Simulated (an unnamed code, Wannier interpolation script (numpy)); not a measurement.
**Nb: Hall response at cheaper and tighter settings**

Aim: repeat the whole chain for Nb with tighter settings, and see what each step buys.

Main program and level: unnamed code; PBE, plane waves, spinors with spin–orbit coupling; Wannier interpolation.

The database entry behind the starting cell differs from later determinations by our own check (about 0.8 % long, hydrogen-cycled sample), so it need not match the best structure at ambient conditions.

## Step 1: Set-up

The structure is cubic, space group Im-3m (No. 229). The conventional cell has a = 3.328 Å, b = 3.328 Å, c = 3.328 Å, α = 90.00°, β = 90.00°, γ = 90.00°. Nearest to Nb lie 8 Nb at 2.88 Å.

The cell is taken from the Crystallography Open Database. 

## Step 2: The state with spin–orbit coupling, the unnamed code

A spin Hall current needs spin–orbit coupling here, so the states are spinors from the start. The run fixes the density and the energy scale for the windows of the Wannier step. A path through the zone is solved too, as a test for the model.

input.yaml

```yaml
crystal:
  lattice:
    - [-1.66395, 1.66395, 1.66395]
    - [1.66395, -1.66395, 1.66395]
    - [1.66395, 1.66395, -1.66395]
  atoms:
    - { symbol: Nb, position: [0.0, 0.0, 0.0] }
kpoints:
  mp_grid: { grid: [7, 7, 7] }
  band_path:
    path:
      - [0.0, 0.0, 0.0]
      - [0.5, -0.5, 0.5]
      - [0.0, 0.0, 0.5]
      - [0.0, 0.0, 0.0]
      - [0.25, 0.25, 0.25]
      - [0.5, -0.5, 0.5]
    npoints: 15
scf:
  occupations: { method: fermi_dirac, width: 0.05 }
  n_extra_bands: 15
  max_iter: 120
hamiltonian:
  xc: pbe
magnetization:
  noncollinear: true
  spin_orbit: true
output:
  write_bands: true
  eigenvalues: true
checkpoint:
  write: ck
```

On the command line:

```bash
dft run input.yaml --threads 2 --pin off --max-ram 5120MiB --backend cpu --events-out ev --progress --plain --runs-dir out
```

Numbers of over 12 decimals in the logs are rounded to 6 here.

The program printed:

```text
scf.n_extra_bands = 15 over 13 filled bands (N_el = 13.0): the run solves 28 bands
Engine: dft, aarch64-unknown-linux-gnu
Pseudopotentials: kind: paw_fr
Pseudopotential: Nb, paw_fr, valence charge 13, recommended cutoff 420 eV (normal), Nb.paw#standard-fr
Functional definition: PBE
  parameter kappa = 0.804
  parameter beta = 0.066725
  exchange = pbe_x(kappa = kappa, mu = beta*pi^2/3)
[...]
k-point 0: bands = [... 9 lower, 11.4447, 17.6352, 17.6352, 17.6352, 17.6352, 17.7453, 17.7453, 20.5126, ... 11 higher]
  k-point 1: bands = [... 9 lower, 12.2168, 17.2166, 17.2166, 17.4971, 17.4971, 18.4456, 18.4456, 20.0102, ... 11 higher]
  k-point 2: bands = [... 9 lower, 13.6266, 16.3635, 16.3635, 17.2950, 17.2950, 20.1221, 20.1221, 20.5327, ... 11 higher]
  k-point 19: bands = [... 9 lower, 13.9350, 14.0481, 14.0481, 21.4854, 21.4854, 21.6324, 21.6324, 22.3891, ... 11 higher]
[key lines of the parts left out:]
SCF converged after 7 iterations
Magnetization: |M| = 0.0000 μB,  M = (+0.0000, +0.0000, +0.0000) μB
Free energy (F): -4553.268853 eV
Fermi energy:    17.231186 eV
```

The job ended after 2.3 s (2 threads of Arm Neoverse V2, shared host; peak memory 0.29 GiB; 4.3 s of CPU time).

This step gave:

```
Fermi energy : 17.23 eV
```

The run, held to time reversal, converged; its Fermi energy lies at 17.23 eV on this program's zero.

## Step 3: Wannier functions

Hall sums need up to millions of k-points, far too many to solve directly. Wannier functions carry the Hamiltonian from a coarse mesh to any point. States in the frozen window are kept exactly on the mesh, and the wide outer window gives the s and p orbitals states to project on.

Trial orbitals: Nb 5s, Nb 5p and Nb 4d (18 spinor functions). The windows are counted from the Fermi energy of the run before: outer to 35.7 eV above it, frozen to 2.0 eV.

input.yaml, the sections that differ from step 2:

```yaml
kpoints:
  mp_grid: { grid: [7, 7, 7] }
checkpoint:
  read: ck
output:
  wannier:
    kmesh: [5, 5, 5]
    projections:
      - { species: Nb, l: s, shell: 5 }
      - { species: Nb, l: p, shell: 5 }
      - { species: Nb, l: d, shell: 4 }
    seedname: w
    disentanglement: { window: [11.29, 52.89], frozen_window: [11.29, 19.23] }
# crystal, scf, hamiltonian, magnetization: as in step 2
```

The program printed:

```text
Nb: the file doesn't list 5p, so it is added from the neutral free atom; the dataset's partial waves leave at most 1.7e-3 of an orbital's norm unspanned inside its sphere
[...]
Crystal: 1 atoms, lattice volume = 18.428 Å³
Basis set: ecut = 420 eV, 369 PW (Γ)
Bands: 28, of which v1, the nominal top of the filled ones, is band 13 counted from 1 (12 counted from 0)
[...]
k-point 0: bands = [... 9 lower, 11.4447, 17.6352, 17.6352, 17.6352, 17.6352, 17.7453, 17.7453, 20.5126, ... 11 higher]
  k-point 1: bands = [... 9 lower, 12.2168, 17.2166, 17.2166, 17.4971, 17.4971, 18.4456, 18.4456, 20.0102, ... 11 higher]
  k-point 2: bands = [... 9 lower, 13.6266, 16.3635, 16.3635, 17.2950, 17.2950, 20.1221, 20.1221, 20.5326, ... 11 higher]
  k-point 19: bands = [... 9 lower, 13.9350, 14.0480, 14.0480, 21.4854, 21.4854, 21.6324, 21.6324, 22.3891, ... 11 higher]
[key lines of the parts left out:]
SCF converged after 2 iterations
Magnetization: |M| = 0.0000 μB,  M = (+0.0000, +0.0000, +0.0000) μB
Free energy (F): -4553.268853 eV
Fermi energy:    17.231171 eV
```

Elapsed: 5.9 s, on 2 threads; peak memory 0.48 GiB; 10 s of CPU time.

The run wrote the overlaps, projections and energies for the next step.

## Step 4: Interpolation on dense meshes

The spin Berry curvature peaks sharply where spin–orbit coupling splits states near the Fermi energy, so the sum is repeated on finer meshes, and a temperature smooths the occupation step.

A script picks the subspace from the projections, lowers the spread by a short descent, and takes spin and orbital operators from the orthonormalised projections. Pairs of states closer than 0.02 eV are damped in the spin and orbital sums (the key broadening serves the optics alone). Meshes are rounded to multiples of the Wannier mesh, and the results are averaged over the point group, which imposes its zeros and equalities. The tops of the windows are set anew from the energies on the Wannier mesh. 

berry.in

```
seed = w
model = projections
fermi_energy = 17.23119
temperature = 100
threads = 2
electrons = 5
meshes = 35 35 35  70 70 70  105 105 105
reduce_mesh = true
outer_window = 11.29 50.87
frozen_window = 11.29 19.23
subspace_iterations = 15
spread_steps = 150
start = atomic
broadening = 0.2
bands_file = bands.tsv
path = 0 0 0  0.5 -0.5 0.5  0 0 0.5  0 0 0  0.25 0.25 0.25  0.5 -0.5 0.5
check_window = 1.5
```

On the command line:

```bash
python berry.py berry.in
```

The program printed:

```text
Wannier interpolation of Berry-phase quantities

 bands 44, functions 18, k-points 125 (5 5 5), neighbours 12
 states in the outer window: 28 to 34; frozen: 4 to 10
 subspace: Omega_I = 18.5274 A^2 after 15 iterations; least singular value of the projections 3.43e-02; spread descent 25 steps; share on the trial orbitals 0.9903
 total spread 30.1355 A^2
   n      centre (A)                     spread (A^2)
   1    0.0000    0.0000    0.0000     2.1141
   2    0.0000    0.0000    0.0000     2.1141
   3    0.0000    0.0000    0.0000     2.5364
   4    0.0000    0.0000    0.0000     2.5364
   5    0.0000    0.0000    0.0000     2.5367
   6    0.0000    0.0000    0.0000     2.5367
[...]
sums are averaged over 96 operations of the point group (48 with time reversal)
 Fermi level of the model for 5 electrons at 100 K: 17.3145 eV (+83 meV from the typed one)

 bands on the path within 1.5 eV of the Fermi level: miss against the run's own, r.m.s. 62.0 meV, largest 272 meV (512 levels)
 model ready after 5 s

 anomalous Hall conductivity at the Fermi level (S/cm)
   mesh            T = 0: yz          zx          xy    |  T: yz          zx          xy       seconds   points summed
   35   35   35          0.0         0.0         0.0  |         0.0         0.0         0.0       9.4     42875
   70   70   70          0.0         0.0         0.0  |         0.0         0.0         0.0       3.0     13000
  105  105  105          0.0         0.0         0.0  |         0.0         0.0         0.0       7.9     35750
 mesh 35 35 35: spin Hall z:xy x:yz y:zx     -76.0     -76.0     -76.0; orbital    4116.8    4116.8    4116.8; Nernst   0.000   0.000   0.000
 mesh 70 70 70: spin Hall z:xy x:yz y:zx     -74.9     -74.9     -74.9; orbital    4120.3    4120.3    4120.3; Nernst   0.000   0.000   0.000
 mesh 105 105 105: spin Hall z:xy x:yz y:zx     -75.1     -75.1     -75.1; orbital    4119.5    4119.5    4119.5; Nernst   0.000   0.000   0.000
 largest part removed by the averaging on the shifted mesh 35 35 35 (noise of model and mesh): ahc 0, shc 16, ohc 89

 at the Fermi level, T = 100 K: states below 5.001, density of states 1.466 /eV a cell
[...]
plasma energies xx yy zz (eV):    9.093    9.093    9.093
[...]
spin Hall conductivity ((hbar/e) S/cm); rows current, columns field
   x         0.0        0.0        0.0
             0.0        0.0      -75.1
             0.0       75.1        0.0
   y         0.0        0.0       75.1
             0.0        0.0        0.0
           -75.1        0.0        0.0
   z         0.0      -75.1        0.0
            75.1        0.0        0.0
             0.0        0.0        0.0
 orbital (atom-centred) Hall conductivity ((hbar/e) S/cm); rows current, columns field
   x         0.0        0.0        0.0
             0.0        0.0     4119.5
             0.0    -4119.5        0.0
   y         0.0        0.0    -4119.5
             0.0        0.0        0.0
          4119.5        0.0        0.0
   z         0.0     4119.5        0.0
         -4119.5        0.0        0.0
             0.0        0.0        0.0
[...]
done after 25 s
```

The job ended after 25 s (2 threads; peak memory 0.27 GiB; 46 s of CPU time).

The model misses the run's bands near the Fermi energy by more than 50 meV r.m.s. or 400 meV, so its sums are not taken as properties.

Numbers from this step:

| Quantity | Value |
| --- | --- |
| least singular value of the projections | 0.03429 |
| miss along the path near the Fermi energy, r.m.s. | 0.06196 eV |
| miss along the path near the Fermi energy, largest | 0.2717 eV |

## Step 5: The state with spin–orbit coupling, the unnamed code

The chain is run anew with the self-consistent mesh, the Wannier mesh and the top of the frozen window raised together, so their effects aren't told apart.

input.yaml, the sections that differ from step 3:

```yaml
kpoints:
  mp_grid: { grid: [9, 9, 9] }
  band_path:
    path:
      - [0.0, 0.0, 0.0]
      - [0.5, -0.5, 0.5]
      - [0.0, 0.0, 0.5]
      - [0.0, 0.0, 0.0]
      - [0.25, 0.25, 0.25]
      - [0.5, -0.5, 0.5]
    npoints: 15
output:
  write_bands: true
  eigenvalues: true
checkpoint:
  write: ck
# crystal, scf, hamiltonian, magnetization: as in step 3
```

On the command line:

```bash
dft run input.yaml --threads 2 --pin off --max-ram 5120MiB --backend cpu --events-out ev --progress --plain --runs-dir out
```

The program printed:

```text
[...]
Crystal: 1 atoms, lattice volume = 18.428 Å³
Basis set: ecut = 420 eV, 369 PW (Γ)
Bands: 28, of which v1, the nominal top of the filled ones, is band 13 counted from 1 (12 counted from 0)
Symmetry: 48 space group operations + 48 with time reversal
[...]
k-points: 35 of 729
Projection manifold: j_resolved (fully-relativistic pseudo-atomic orbitals)
[...]
k-point 0: bands = [... 9 lower, 11.4460, 17.6491, 17.6491, 17.6491, 17.6491, 17.7592, 17.7592, 20.5261, ... 11 higher]
  k-point 1: bands = [... 9 lower, 11.9281, 17.3926, 17.3926, 17.5931, 17.5931, 18.1615, 18.1615, 20.1508, ... 11 higher]
  k-point 2: bands = [... 9 lower, 13.0768, 16.7533, 16.7533, 17.2488, 17.2488, 19.4920, 19.4920, 19.9590, ... 11 higher]
  k-point 34: bands = [... 9 lower, 13.8540, 13.9270, 13.9270, 21.8799, 21.8799, 22.0172, 22.0172, 22.5517, ... 11 higher]
[key lines of the parts left out:]
SCF converged after 7 iterations
Magnetization: |M| = 0.0000 μB,  M = (+0.0000, +0.0000, +0.0000) μB
Free energy (F): -4553.296242 eV
Fermi energy:    17.315899 eV
```

Run time: 2.8 s. Hardware: 2 threads; peak memory 0.3 GiB.

This step gave:

| Quantity | Value |
| --- | --- |
| Fermi energy | 17.32 eV |

The run, held to time reversal, converged; its Fermi energy lies at 17.32 eV on this program's zero.

Against the run before, the free energy moves by -27 meV an atom.

## Step 6: Overlaps and projections

The Wannier step is made anew for this run.

Trial orbitals: Nb 5s, Nb 5p and Nb 4d (18 spinor functions). The windows are counted from the Fermi energy of the run before: outer to 35.7 eV above it, frozen to 3.0 eV.

input.yaml, the sections that differ from step 5:

```yaml
kpoints:
  mp_grid: { grid: [9, 9, 9] }
checkpoint:
  read: ck
output:
  wannier:
    kmesh: [6, 6, 6]
    projections:
      - { species: Nb, l: s, shell: 5 }
      - { species: Nb, l: p, shell: 5 }
      - { species: Nb, l: d, shell: 4 }
    seedname: w
    disentanglement: { window: [11.3, 52.98], frozen_window: [11.3, 20.32] }
# crystal, scf, hamiltonian, magnetization: as in step 5
```

The program printed:

```text
[...]
Crystal: 1 atoms, lattice volume = 18.428 Å³
Basis set: ecut = 420 eV, 369 PW (Γ)
Bands: 28, of which v1, the nominal top of the filled ones, is band 13 counted from 1 (12 counted from 0)
Symmetry: 48 space group operations + 48 with time reversal
[...]
k-points: 35 of 729
Projection manifold: j_resolved (fully-relativistic pseudo-atomic orbitals)
[...]
k-point 0: bands = [... 9 lower, 11.4460, 17.6491, 17.6491, 17.6491, 17.6491, 17.7592, 17.7592, 20.5261, ... 11 higher]
  k-point 1: bands = [... 9 lower, 11.9281, 17.3925, 17.3925, 17.5931, 17.5931, 18.1615, 18.1615, 20.1508, ... 11 higher]
  k-point 2: bands = [... 9 lower, 13.0768, 16.7533, 16.7533, 17.2488, 17.2488, 19.4920, 19.4920, 19.9590, ... 11 higher]
  k-point 34: bands = [... 9 lower, 13.8540, 13.9270, 13.9270, 21.8798, 21.8798, 22.0172, 22.0172, 22.5517, ... 11 higher]
[key lines of the parts left out:]
SCF converged after 2 iterations
Magnetization: |M| = 0.0000 μB,  M = (+0.0000, +0.0000, +0.0000) μB
Free energy (F): -4553.296242 eV
Fermi energy:    17.315893 eV
```

The job ended after 9.9 s (2 threads; peak memory 0.66 GiB; 17 s of CPU time).

The run wrote the overlaps, projections and energies for the next step.

## Step 7: Sums over the zone

The script again builds its own model from the overlaps and sums it.

berry.in

```
seed = w
model = projections
fermi_energy = 17.31590
temperature = 100
threads = 2
electrons = 5
meshes = 36 36 36  72 72 72  108 108 108
reduce_mesh = true
outer_window = 11.3 52.22
frozen_window = 11.3 20.32
subspace_iterations = 15
spread_steps = 150
start = atomic
broadening = 0.2
bands_file = bands.tsv
path = 0 0 0  0.5 -0.5 0.5  0 0 0.5  0 0 0  0.25 0.25 0.25  0.5 -0.5 0.5
check_window = 1.5
```

On the command line:

```bash
python berry.py berry.in
```

The program printed:

```text
Wannier interpolation of Berry-phase quantities

 bands 44, functions 18, k-points 216 (6 6 6), neighbours 12
 states in the outer window: 30 to 34; frozen: 4 to 10
 subspace: Omega_I = 19.0404 A^2 after 15 iterations; least singular value of the projections 3.43e-02; spread descent 27 steps; share on the trial orbitals 0.9861
 total spread 31.0719 A^2
   n      centre (A)                     spread (A^2)
   1    0.0000    0.0000    0.0000     2.2025
   2    0.0000    0.0000    0.0000     2.2025
   3    0.0000    0.0000    0.0000     2.6089
   4    0.0000    0.0000    0.0000     2.6089
   5    0.0000    0.0000    0.0000     2.6091
   6    0.0000    0.0000    0.0000     2.6091
[...]
sums are averaged over 96 operations of the point group (48 with time reversal)
 Fermi level of the model for 5 electrons at 100 K: 17.3087 eV (-7 meV from the typed one)

 bands on the path within 1.5 eV of the Fermi level: miss against the run's own, r.m.s. 13.3 meV, largest 51 meV (522 levels)
 model ready after 7 s

 anomalous Hall conductivity at the Fermi level (S/cm)
   mesh            T = 0: yz          zx          xy    |  T: yz          zx          xy       seconds   points summed
   36   36   36          0.0         0.0         0.0  |         0.0         0.0         0.0      11.0     46656
   72   72   72          0.0         0.0         0.0  |         0.0         0.0         0.0       3.8     15552
  108  108  108          0.0         0.0         0.0  |         0.0         0.0         0.0      10.5     42120
 mesh 36 36 36: spin Hall z:xy x:yz y:zx     -77.7     -77.7     -77.7; orbital    4179.6    4179.6    4179.6; Nernst   0.000   0.000   0.000
 mesh 72 72 72: spin Hall z:xy x:yz y:zx     -73.8     -73.8     -73.8; orbital    4177.3    4177.3    4177.3; Nernst   0.000   0.000   0.000
 mesh 108 108 108: spin Hall z:xy x:yz y:zx     -74.3     -74.3     -74.3; orbital    4177.4    4177.4    4177.4; Nernst   0.000   0.000   0.000
 largest part removed by the averaging on the shifted mesh 36 36 36 (noise of model and mesh): ahc 0, shc 21, ohc 206

 at the Fermi level, T = 100 K: states below 5.000, density of states 1.542 /eV a cell
[...]
plasma energies xx yy zz (eV):    8.947    8.947    8.947
[...]
spin Hall conductivity ((hbar/e) S/cm); rows current, columns field
   x         0.0        0.0        0.0
             0.0        0.0      -74.3
             0.0       74.3        0.0
   y         0.0        0.0       74.3
             0.0        0.0        0.0
           -74.3        0.0        0.0
   z         0.0      -74.3        0.0
            74.3        0.0        0.0
             0.0        0.0        0.0
 orbital (atom-centred) Hall conductivity ((hbar/e) S/cm); rows current, columns field
   x         0.0        0.0        0.0
             0.0        0.0     4177.4
             0.0    -4177.4        0.0
   y         0.0        0.0    -4177.4
             0.0        0.0        0.0
          4177.4        0.0        0.0
   z         0.0     4177.4        0.0
         -4177.4        0.0        0.0
             0.0        0.0        0.0
[...]
done after 33 s
```

Wall time 33 s (2 threads); peak memory 0.42 GiB.

The model follows the run's bands within 1.5 eV of the Fermi energy to 13 meV r.m.s. and 51 meV at worst, inside the 50 and 400 meV that were set as limits.

On the meshes from coarse to fine the spin Hall component z:xy at 100 K reads -78, -74 and -74 (hbar/e) S/cm. The last step changes it by under 1 %, so at the Fermi energy the sum has settled for this model.

## Step 8: SCF on spinors, the unnamed code

The chain is run anew with the self-consistent mesh, the Wannier mesh and the top of the frozen window raised together, so their effects aren't told apart.

input.yaml, the sections that differ from step 6:

```yaml
kpoints:
  mp_grid: { grid: [11, 11, 11] }
  band_path:
    path:
      - [0.0, 0.0, 0.0]
      - [0.5, -0.5, 0.5]
      - [0.0, 0.0, 0.5]
      - [0.0, 0.0, 0.0]
      - [0.25, 0.25, 0.25]
      - [0.5, -0.5, 0.5]
    npoints: 15
output:
  write_bands: true
  eigenvalues: true
checkpoint:
  write: ck
# crystal, scf, hamiltonian, magnetization: as in step 6
```

On the command line:

```bash
dft run input.yaml --threads 2 --pin off --max-ram 5120MiB --backend cpu --events-out ev --progress --plain --runs-dir out
```

The program printed:

```text
[...]
Crystal: 1 atoms, lattice volume = 18.428 Å³
Basis set: ecut = 420 eV, 369 PW (Γ)
Bands: 28, of which v1, the nominal top of the filled ones, is band 13 counted from 1 (12 counted from 0)
Symmetry: 48 space group operations + 48 with time reversal
[...]
k-points: 56 of 1331
Projection manifold: j_resolved (fully-relativistic pseudo-atomic orbitals)
[...]
k-point 0: bands = [... 9 lower, 11.4445, 17.6398, 17.6398, 17.6398, 17.6398, 17.7500, 17.7500, 20.5169, ... 11 higher]
  k-point 1: bands = [... 9 lower, 11.7719, 17.4710, 17.4710, 17.6208, 17.6208, 18.0004, 18.0004, 20.2381, ... 11 higher]
  k-point 2: bands = [... 9 lower, 12.6294, 16.9938, 16.9938, 17.3674, 17.3674, 18.9096, 18.9096, 19.9325, ... 11 higher]
  k-point 55: bands = [... 9 lower, 13.8054, 13.8558, 13.8558, 22.0984, 22.0984, 22.2251, 22.2251, 22.6173, ... 11 higher]
[key lines of the parts left out:]
SCF converged after 7 iterations
Magnetization: |M| = 0.0000 μB,  M = (+0.0000, +0.0000, +0.0000) μB
Free energy (F): -4553.281451 eV
Fermi energy:    17.272994 eV
```

Wall time 3.4 s (2 threads); peak memory 0.33 GiB; 6.5 s of CPU time.

Read from the output:

| Quantity | Value |
| --- | --- |
| Fermi energy | 17.27 eV |

The run, held to time reversal, converged; its Fermi energy lies at 17.27 eV on this program's zero.

Against the run before, the free energy moves by 15 meV an atom.

(Continued in part 2 of 2.)

[Logs and program files are shortened in this print: banners, set-up blocks, solver, clock and traceback lines can be left out without a mark of their own.]

[Logs are printed without paths, hosts, clocks, repeated set-up lines and the standing remarks that a program may print on its own settings, such as how far it seeks lower states.]

[Hosts, paths, dates, database ids (printed as entryN), source tags and the programs' standing remarks are cut or masked in the printed files.]

[Where a cell is said to come from a database of computed structures, the database is the Materials Project.]

[Lattice constants of own cells that a recipe calls measured were typed without a cited source.]
